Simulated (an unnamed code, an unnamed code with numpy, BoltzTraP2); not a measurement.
# Band extrema and thermoelectric coefficients of CuCl, part 2 of 2

Aim: where do the bands of CuCl have their extrema, how heavy are electrons and holes, and what Seebeck coefficient follows?

unnamed code; DFT PBEsol, scalar-relativistic, plane waves, PAW.

So far, gap on the ground-state mesh (eV): step 2 (a first look on a coarse mesh) 0.335; step 3 (relaxing the structure) 0.595; step 5 (tight relaxation) 0.597; step 7 (curvature at the band edges) 0.597.

### Step 8. Boltzmann transport at constant relaxation time

The bands are interpolated by star functions and summed on a fine mesh. With rigid bands and one relaxation time τ, the Seebeck coefficient is free of τ and the conductivities scale with it.

This step: DFT PBEsol, scalar-relativistic, plane waves, PAW (unnamed code with numpy post-processing).

This step gave:

```
hole density-of-states mass at 300 K     : 3.12 m_e, all valleys
electron density-of-states mass at 300 K : 0.22 m_e, all valleys; rough where light
gap used                                 : 0.5966 eV
```

Rigid bands, constant relaxation time; rows that the mesh does not resolve are left out; y agrees with x. Transport, by row, the first 40 of 47 rows:

| T (K) | doping (cm^-3, + holes) | mu - E_VBM (eV) | S x (uV/K) | S z (uV/K) | sigma/tau x (1/(Ω m s)) | sigma/tau z (1/(Ω m s)) | kappa_e/tau x (W/(m K s)) | kappa_e/tau z (W/(m K s)) | S² sigma/tau x (W/(m K² s)) | S² sigma/tau z (W/(m K² s)) | R_H, B along z (cm³/C) | Lorenz number (1e-8 V²/K²) | conductivity mass (m_e) | minority/majority carriers | mean S with tau ~ 1/DOS (uV/K) |
| --- | --- | --- | --- | --- | --- | --- | --- | --- | --- | --- | --- | --- | --- | --- | --- |
| 300 | -1.00e21 | 1.573 | -11.5 | -10.4 | 5.22e19 | 6.12e19 | 3.81e14 | 4.47e14 | 6.91e9 | 6.58e9 | -0.00624 | 2.43 | 0.51 | 5.20e-28 | -2 |
| 300 | -3.00e20 | 1.125 | -20.8 | -21.9 | 2.04e19 | 2.40e19 | 1.49e14 | 1.75e14 | 8.85e9 | 1.15e10 | -0.0208 | 2.43 | 0.391 | 5.70e-20 | -6.9 |
| 300 | -1.00e20 | 0.8872 | -37.5 | -37.3 | 8.29e18 | 9.61e18 | 5.91e13 | 6.87e13 | 1.17e10 | 1.34e10 | -0.0625 | 2.38 | 0.323 | 1.70e-15 | -17.7 |
| 300 | -3.00e19 | 0.7385 | -72.4 | -71.9 | 2.92e18 | 3.42e18 | 1.97e13 | 2.30e13 | 1.53e10 | 1.77e10 | -0.208 | 2.25 | 0.274 | 1.80e-12 | -36 |
| 300 | -1.00e19 | 0.662 | -127.8 | -127.4 | 1.06e18 | 1.24e18 | 6.63e12 | 7.76e12 | 1.73e10 | 2.02e10 | -0.628 | 2.08 | 0.251 | 1.00e-10 | -83.2 |
| 300 | -3.00e18 | 0.6102 | -210.7 | -210.9 | 3.33e17 | 3.91e17 | 1.95e12 | 2.28e12 | 1.48e10 | 1.74e10 | -2.1 | 1.95 | 0.24 | 2.60e-9 | -160.3 |
| 300 | -1.00e18 | 0.5754 | -298.3 | -298.7 | 1.13e17 | 1.32e17 | 6.41e11 | 7.49e11 | 1.01e10 | 1.18e10 | -6.29 | 1.89 | 0.236 | 3.00e-8 | -245.3 |
| 300 | -1.00e17 | 0.5129 | -493.4 | -493.8 | 1.14e16 | 1.34e16 | 6.36e10 | 7.44e10 | 2.78e9 | 3.26e9 | -62.8 | 1.86 | 0.234 | 3.30e-6 | -439.1 |
| 300 | 1.00e17 | 0.1869 | 838.2 | 862.8 | 1.28e15 | 1.43e15 | 7.51e9 | 9.52e9 | 9.03e8 | 1.06e9 | 109 | 2.05 | 2.12 | 3.40e-6 | 779.9 |
| 300 | 1.00e18 | 0.1273 | 639.9 | 664.5 | 1.28e16 | 1.43e16 | 7.44e10 | 9.44e10 | 5.26e9 | 6.30e9 | 10.9 | 2.03 | 2.12 | 3.40e-8 | 585.5 |
| 300 | 3.00e18 | 0.0988 | 545.4 | 570 | 3.85e16 | 4.28e16 | 2.23e11 | 2.83e11 | 1.15e10 | 1.39e10 | 3.63 | 2.03 | 2.12 | 3.70e-9 | 491.1 |
| 300 | 1.00e19 | 0.0672 | 442.2 | 466.9 | 1.28e17 | 1.43e17 | 7.46e11 | 9.45e11 | 2.51e10 | 3.11e10 | 1.08 | 2.03 | 2.12 | 3.30e-10 | 388.1 |
| 300 | 3.00e19 | 0.0376 | 349.1 | 373.9 | 3.83e17 | 4.30e17 | 2.24e12 | 2.84e12 | 4.66e10 | 6.00e10 | 0.357 | 2.04 | 2.12 | 3.50e-11 | 295.7 |
| 300 | 1.00e20 | 0.0024 | 250.6 | 275.4 | 1.26e18 | 1.45e18 | 7.55e12 | 9.55e12 | 7.89e10 | 1.10e11 | 0.103 | 2.08 | 2.14 | 2.70e-12 | 199.2 |
| 300 | 3.00e20 | -0.037 | 169.9 | 193 | 3.63e18 | 4.47e18 | 2.30e13 | 2.92e13 | 1.05e11 | 1.67e11 | 0.0314 | 2.14 | 2.16 | 2.00e-13 | 122.8 |
| 300 | 1.00e21 | -0.1002 | 102.9 | 113.2 | 1.13e19 | 1.60e19 | 7.53e13 | 1.02e14 | 1.19e11 | 2.06e11 | 0.00855 | 2.19 | 2.19 | 5.10e-15 | 66.9 |
| 600 | -1.00e21 | 1.569 | -23.4 | -21.1 | 5.20e19 | 6.09e19 | 7.56e14 | 8.81e14 | 2.84e10 | 2.72e10 | -0.00625 | 2.42 | 0.513 | 3.00e-14 | -4.1 |
| 600 | -3.00e20 | 1.119 | -41.9 | -43.3 | 2.03e19 | 2.38e19 | 2.88e14 | 3.39e14 | 3.55e10 | 4.46e10 | -0.0209 | 2.37 | 0.394 | 5.90e-10 | -14.9 |
| 600 | -1.00e20 | 0.8768 | -73.9 | -74 | 8.11e18 | 9.42e18 | 1.10e14 | 1.29e14 | 4.43e10 | 5.16e10 | -0.0629 | 2.26 | 0.33 | 1.90e-7 | -36.1 |
| 600 | -3.00e19 | 0.7193 | -133 | -132.3 | 2.78e18 | 3.25e18 | 3.46e13 | 4.04e13 | 4.92e10 | 5.68e10 | -0.21 | 2.07 | 0.288 | 1.40e-5 | -81.7 |
| 600 | -1.00e19 | 0.6278 | -207.9 | -207.2 | 9.86e17 | 1.15e18 | 1.16e13 | 1.35e13 | 4.26e10 | 4.96e10 | -0.632 | 1.96 | 0.271 | 2.40e-4 | -150.2 |
| 600 | -3.00e18 | 0.5521 | -302.3 | -301.8 | 3.05e17 | 3.57e17 | 3.61e12 | 4.24e12 | 2.79e10 | 3.25e10 | -2.1 | 1.98 | 0.263 | 0.0034 | -242.7 |
| 600 | -1.00e18 | 0.4927 | -387.5 | -386.2 | 1.06e17 | 1.24e17 | 1.65e12 | 2.02e12 | 1.59e10 | 1.85e10 | -6.08 | 2.64 | - | 0.031 | -331.5 |
| 600 | -1.00e17 | 0.4162 | -427.7 | -414.5 | 2.65e16 | 3.13e16 | 2.19e12 | 2.92e12 | 4.85e9 | 5.38e9 | -22.7 | 14.4 | - | 0.59 | -453.5 |
| 600 | 1.00e17 | 0.3887 | -332.6 | -302.6 | 1.74e16 | 2.09e16 | 3.08e12 | 4.09e12 | 1.93e9 | 1.91e9 | -30.3 | 30.6 | - | 0.59 | -496 |
| 600 | 1.00e18 | 0.3138 | 421.9 | 468.2 | 1.54e16 | 1.99e16 | 3.46e12 | 4.29e12 | 2.73e9 | 4.37e9 | -4.15 | 36.9 | - | 0.033 | -550.9 |
| 600 | 3.00e18 | 0.2584 | 604.6 | 628.2 | 3.58e16 | 4.76e16 | 1.82e12 | 2.26e12 | 1.31e10 | 1.88e10 | 2.28 | 8.24 | 2.13 | 0.0038 | -274.2 |
| 600 | 1.00e19 | 0.1961 | 544.3 | 563.2 | 1.15e17 | 1.54e17 | 1.77e12 | 2.33e12 | 3.42e10 | 4.89e10 | 0.903 | 2.54 | 2.2 | 3.50e-4 | 293.9 |
| 600 | 3.00e19 | 0.1386 | 454.1 | 472.4 | 3.44e17 | 4.62e17 | 4.15e12 | 5.58e12 | 7.10e10 | 1.03e11 | 0.307 | 2.01 | 2.2 | 3.80e-5 | 371.1 |
| 600 | 1.00e20 | 0.0739 | 352.7 | 370.2 | 1.14e18 | 1.54e18 | 1.34e13 | 1.81e13 | 1.42e11 | 2.11e11 | 0.0914 | 1.95 | 2.21 | 3.30e-6 | 292.6 |
| 600 | 3.00e20 | 0.0102 | 263.1 | 278.6 | 3.38e18 | 4.67e18 | 3.98e13 | 5.46e13 | 2.34e11 | 3.62e11 | 0.0297 | 1.96 | 2.22 | 3.20e-7 | 207.1 |
| 600 | 1.00e21 | -0.0741 | 173.7 | 183.7 | 1.09e19 | 1.58e19 | 1.31e14 | 1.87e14 | 3.28e11 | 5.33e11 | 0.00853 | 1.99 | 2.25 | 1.90e-8 | 123.9 |
| 900 | -3.00e20 | 1.109 | -62.5 | -63.9 | 2.00e19 | 2.36e19 | 4.14e14 | 4.86e14 | 7.80e10 | 9.62e10 | -0.021 | 2.3 | 0.399 | 1.90e-6 | -23.9 |
| 900 | -1.00e20 | 0.859 | -107.1 | -107.6 | 7.88e18 | 9.17e18 | 1.53e14 | 1.80e14 | 9.03e10 | 1.06e11 | -0.0633 | 2.16 | 0.339 | 1.40e-4 | -57.3 |
| 900 | -3.00e19 | 0.6874 | -179.1 | -178.7 | 2.64e18 | 3.08e18 | 4.92e13 | 5.82e13 | 8.49e10 | 9.86e10 | -0.211 | 2.08 | 0.304 | 0.0043 | -120.5 |
| 900 | -1.00e19 | 0.5794 | -252.3 | -250.4 | 9.69e17 | 1.13e18 | 2.30e13 | 2.88e13 | 6.17e10 | 7.11e10 | -0.598 | 2.7 | - | 0.049 | -195.6 |
| 900 | -3.00e18 | 0.5028 | -291 | -281.7 | 4.23e17 | 4.99e17 | 2.30e13 | 3.15e13 | 3.59e10 | 3.96e10 | -1.34 | 6.4 | - | 0.32 | -265.5 |
| 900 | -1.00e18 | 0.4726 | -281.5 | -263.7 | 3.07e17 | 3.64e17 | 2.75e13 | 3.83e13 | 2.43e10 | 2.53e10 | -1.78 | 10.6 | - | 0.67 | -295.2 |
| 900 | -1.00e17 | 0.4584 | -265.9 | -242.3 | 2.66e17 | 3.18e17 | 3.05e13 | 4.26e13 | 1.88e10 | 1.87e10 | -1.98 | 13.5 | - | 0.96 | -309.3 |
| 900 | 1.00e17 | 0.4552 | -261.1 | -236.1 | 2.58e17 | 3.09e17 | 3.12e13 | 4.36e13 | 1.76e10 | 1.72e10 | -2.03 | 14.3 | - | 0.96 | -312.4 |

Mean of the diagonal. Table of Seebeck coefficient by p-type doping:

| p-type doping (cm^-3) | 300 K (μV/K) | 600 K (μV/K) | 900 K (μV/K) |
| --- | --- | --- | --- |
| 1.0e17 | 846 | -323 | -253 |
| 1.0e18 | 648 | 437 | -223 |
| 3.0e18 | 554 | 612 | -122 |
| 1.0e19 | 450 | 551 | 250 |
| 3.0e19 | 357 | 460 | 456 |
| 1.0e20 | 259 | 358 | 410 |
| 3.0e20 | 178 | 268 | 322 |
| 1.0e21 | 106 | 177 | 226 |

The density of states has structure finer than the step of the table below, so its rows give means over 0.1 eV, whole bins alone (the curve runs from -1.5 to 2.08 eV). Peaks (eV: height): -1.30: 14.8, -1.16: 11.7, -0.92: 10.7.

The density of states by energy, zero at the valence-band maximum; means over each step:

| energy (eV) | density of states (states/eV/cell) |
| --- | --- |
| -1.4 | 5.36 |
| -1.3 | 11.9 |
| -1.2 | 10.8 |
| -1.1 | 9.87 |
| -1.0 | 8.44 |
| -0.9 | 10.1 |
| -0.8 | 10.0 |
| -0.7 | 8.84 |
| -0.6 | 7.24 |
| -0.5 | 4.79 |
| -0.4 | 3.62 |
| -0.3 | 2.62 |
| -0.2 | 1.89 |
| -0.1 | 1.11 |
| 0.0 | 0.206 |
| 0.1 | 0 |
| 0.2 | 0 |
| 0.3 | 0 |
| 0.4 | 0 |
| 0.5 | 0 |
| 0.6 | 0.00430 |
| 0.7 | 0.0189 |
| 0.8 | 0.0333 |
| 0.9 | 0.0465 |
| 1.0 | 0.0616 |
| 1.1 | 0.0758 |
| 1.2 | 0.0924 |
| 1.3 | 0.105 |
| 1.4 | 0.124 |
| 1.5 | 0.140 |
| 1.6 | 0.163 |
| 1.7 | 0.183 |
| 1.8 | 0.206 |
| 1.9 | 0.228 |
| 2.0 | 0.253 |

The hot, lightly doped rows show conduction by both carriers. Its onset is set by the gap, which a semilocal level does not get right.

Settings: bands on 18×18×10 points, 1428 star functions (5 a point), sums on 108×108×55; no shift of the gap.

The thermal density-of-states mass of electrons, 0.22 mₑ, agrees with 0.21 mₑ from the curvature and the valley count.

### Step 9. BoltzTraP2

BoltzTraP2 reads the same dense bands, as an independent check.

This step: DFT PBEsol, scalar-relativistic, plane waves, PAW; rigid bands, constant relaxation time (BoltzTraP2 26.3.1).

On the command line:

```sh
$ btp2 -vv -n 2 interpolate -m 10 -e -0.1 -E 0.1 boltztrap.boltztrap
$ btp2 -vv -n 2 integrate interpolation.bt2 300:801:250
```

It took 4.4 s on 2 threads of Intel Xeon 6975P-C (Granite Rapids), shared host; peak memory 0.62 GiB.

Resolved: 1.6 or more steps of the interpolation mesh to the thermal or Fermi wavevector, and some 400 points in the thermal shell; interpolated between the rows of .condtens and .halltens to the stated doping; y agrees with x. Transport, by row:

| T (K) | doping (cm^-3, + holes) | mu - E_VBM (eV) | S x (uV/K) | S z (uV/K) | sigma/tau x (1/(Ω m s)) | sigma/tau z (1/(Ω m s)) | kappa_e/tau x (W/(m K s)) | kappa_e/tau z (W/(m K s)) | R_H xyz, B along z (cm³/C) | resolved by the mesh |
| --- | --- | --- | --- | --- | --- | --- | --- | --- | --- | --- |
| 300 | -1.00e21 | 1.573 | -8.8 | -8 | 5.21e19 | 6.19e19 | 3.79e14 | 4.37e14 | -0.00627 | yes |
| 300 | -3.00e20 | 1.126 | -21.1 | -24.8 | 1.99e19 | 2.44e19 | 1.52e14 | 1.72e14 | -0.0214 | yes |
| 300 | -1.00e20 | 0.8862 | -32 | -30.2 | 8.24e18 | 9.84e18 | 6.02e13 | 6.83e13 | -0.063 | no |
| 300 | -3.00e19 | 0.739 | -72.5 | -73.3 | 2.86e18 | 3.15e18 | 2.03e13 | 2.47e13 | -0.212 | no |
| 300 | -1.00e19 | 0.6625 | -124.4 | -123.1 | 1.08e18 | 1.29e18 | 6.57e12 | 7.26e12 | -0.615 | no |
| 300 | -1.00e18 | 0.5772 | -303.4 | -301.1 | 1.15e17 | 1.37e17 | 6.25e11 | 7.32e11 | -6.16 | no |
| 300 | 1.00e18 | 0.1274 | 643 | 662.9 | 1.26e16 | 1.44e16 | 7.25e10 | 9.56e10 | 10.7 | yes |
| 300 | 1.00e19 | 0.0673 | 445.3 | 465.5 | 1.26e17 | 1.44e17 | 7.29e11 | 9.60e11 | 1.06 | yes |
| 300 | 3.00e19 | 0.0377 | 352 | 372.7 | 3.76e17 | 4.34e17 | 2.20e12 | 2.88e12 | 0.351 | yes |
| 300 | 1.00e20 | 0.0023 | 253 | 274.8 | 1.24e18 | 1.46e18 | 7.44e12 | 9.64e12 | 0.102 | yes |
| 300 | 3.00e20 | -0.0372 | 171.6 | 192.4 | 3.62e18 | 4.52e18 | 2.27e13 | 2.92e13 | 0.0313 | yes |
| 300 | 1.00e21 | -0.1002 | 102.6 | 112.3 | 1.13e19 | 1.61e19 | 7.49e13 | 1.03e14 | 0.00852 | yes |
| 550 | -1.00e21 | 1.57 | -22.2 | -18.8 | 5.19e19 | 6.09e19 | 6.97e14 | 8.10e14 | -0.00627 | yes |
| 550 | -3.00e20 | 1.121 | -38.9 | -39.8 | 2.02e19 | 2.39e19 | 2.66e14 | 3.12e14 | -0.021 | yes |
| 550 | -1.00e20 | 0.8789 | -67.3 | -66.5 | 8.17e18 | 9.55e18 | 1.02e14 | 1.19e14 | -0.0627 | yes |
| 550 | -3.00e19 | 0.724 | -124.7 | -125.6 | 2.81e18 | 3.22e18 | 3.26e13 | 3.84e13 | -0.21 | no |
| 550 | -1.00e19 | 0.6356 | -196.3 | -194.4 | 1.00e18 | 1.17e18 | 1.09e13 | 1.28e13 | -0.626 | yes |
| 550 | -1.00e18 | 0.5086 | -381.2 | -378.7 | 1.06e17 | 1.24e17 | 1.20e12 | 1.43e12 | -6.17 | yes |
| 550 | 1.00e18 | 0.2817 | 619.6 | 648.5 | 1.27e16 | 1.66e16 | 1.23e12 | 1.50e12 | 3.85 | yes |
| 550 | 1.00e19 | 0.1726 | 535.2 | 553.2 | 1.16e17 | 1.54e17 | 1.35e12 | 1.82e12 | 0.927 | yes |
| 550 | 3.00e19 | 0.1198 | 442.3 | 460 | 3.47e17 | 4.62e17 | 3.74e12 | 5.07e12 | 0.31 | yes |
| 550 | 1.00e20 | 0.0601 | 340.7 | 357.8 | 1.15e18 | 1.54e18 | 1.24e13 | 1.68e13 | 0.092 | yes |
| 550 | 3.00e20 | 7.00e-4 | 251.6 | 266.8 | 3.41e18 | 4.68e18 | 3.70e13 | 5.08e13 | 0.0299 | yes |
| 550 | 1.00e21 | -0.0797 | 163.7 | 173.3 | 1.10e19 | 1.59e19 | 1.22e14 | 1.75e14 | 0.00854 | yes |
| 800 | -1.00e21 | 1.564 | -31.8 | -28.4 | 5.18e19 | 6.05e19 | 1.00e15 | 1.16e15 | -0.00627 | yes |
| 800 | -3.00e20 | 1.113 | -56.1 | -57 | 2.00e19 | 2.37e19 | 3.74e14 | 4.40e14 | -0.021 | yes |
| 800 | -1.00e20 | 0.8658 | -96 | -96.5 | 7.98e18 | 9.31e18 | 1.39e14 | 1.63e14 | -0.063 | yes |
| 800 | -3.00e19 | 0.6996 | -165.6 | -166.4 | 2.69e18 | 3.12e18 | 4.37e13 | 5.13e13 | -0.21 | no |
| 800 | -1.00e19 | 0.5959 | -243.5 | -242.7 | 9.57e17 | 1.11e18 | 1.64e13 | 1.98e13 | -0.621 | yes |
| 800 | -1.00e18 | 0.4667 | -325.6 | -312.2 | 1.91e17 | 2.25e17 | 1.28e13 | 1.76e13 | -3.02 | no |
| 800 | 1.00e18 | 0.4115 | -214.8 | -172.3 | 1.04e17 | 1.27e17 | 2.01e13 | 2.76e13 | -4.51 | yes |
| 800 | 1.00e19 | 0.2952 | 441.7 | 476.7 | 1.27e17 | 1.76e17 | 1.74e13 | 2.14e13 | 0.0481 | yes |
| 800 | 3.00e19 | 0.2199 | 478.5 | 494.3 | 3.33e17 | 4.70e17 | 1.09e13 | 1.40e13 | 0.254 | yes |
| 800 | 1.00e20 | 0.135 | 393.5 | 405.9 | 1.09e18 | 1.55e18 | 1.81e13 | 2.50e13 | 0.0868 | yes |
| 800 | 3.00e20 | 0.0538 | 303.2 | 314.4 | 3.23e18 | 4.64e18 | 4.93e13 | 6.94e13 | 0.0289 | yes |
| 800 | 1.00e21 | -0.0474 | 208.5 | 216.7 | 1.05e19 | 1.55e19 | 1.61e14 | 2.32e14 | 0.00846 | yes |

Where its mesh resolves the carriers it lies within 3 µV/K of the own sums, in the mean over directions.

### Step 10. What came out

* gap: 0.597 eV, direct
* valence-band maximum: Γ
* conduction-band minimum: Γ
* electron masses (mₑ): 0.19, 0.22, 0.22
* hole masses along [100], from the top branch down (mₑ): 3.16, 0.328, 3.59
* hole masses along [001], from the top branch down (mₑ): 1.99, 1.99, 0.27
* Seebeck coefficient at 300 K, n-type 1e19 cm⁻³ (x, y, z): -128, -128, -127 µV/K
* Seebeck coefficient at 300 K, p-type 1e19 cm⁻³ (x, y, z): 442, 442, 467 µV/K

CuCl has a direct gap of 0.60 eV at this level, from Γ to Γ, with conductivity masses of 0.21 mₑ (from the curvature) for electrons and 2.1 mₑ (thermal average) for holes. The valence top is 2-fold degenerate, so holes have several branches whose masses depend on direction. At 1e20 cm⁻³ and 300 K the power factor over τ is larger for holes, by a factor of 7.3; equal relaxation times are assumed, which favours heavy bands. At low doping and high temperature, carriers excited across this gap cut the Seebeck coefficient and raise the Lorenz number. BoltzTraP2 and the finer own interpolation differ by 1 µV/K in the median over 8 shared points, 3 at most. Between 1e17 and 1e18 cm⁻³ the Seebeck coefficient of holes falls by 198 µV/K, the (k/e) ln 10 = 198 µV/K a decade of a non-degenerate gas. Semilocal functionals usually give gaps that are too small, and light masses that are too light along with them.

[Launcher and loader lines and one remark on files are left out of these logs.]

[Logs are printed without paths, hosts, clocks, repeated set-up lines and the standing remarks that a program may print on its own settings, such as how far it seeks lower states.]

[Hosts, paths, dates, database ids (printed as entryN), source tags and the programs' standing remarks are cut or masked in the printed files.]
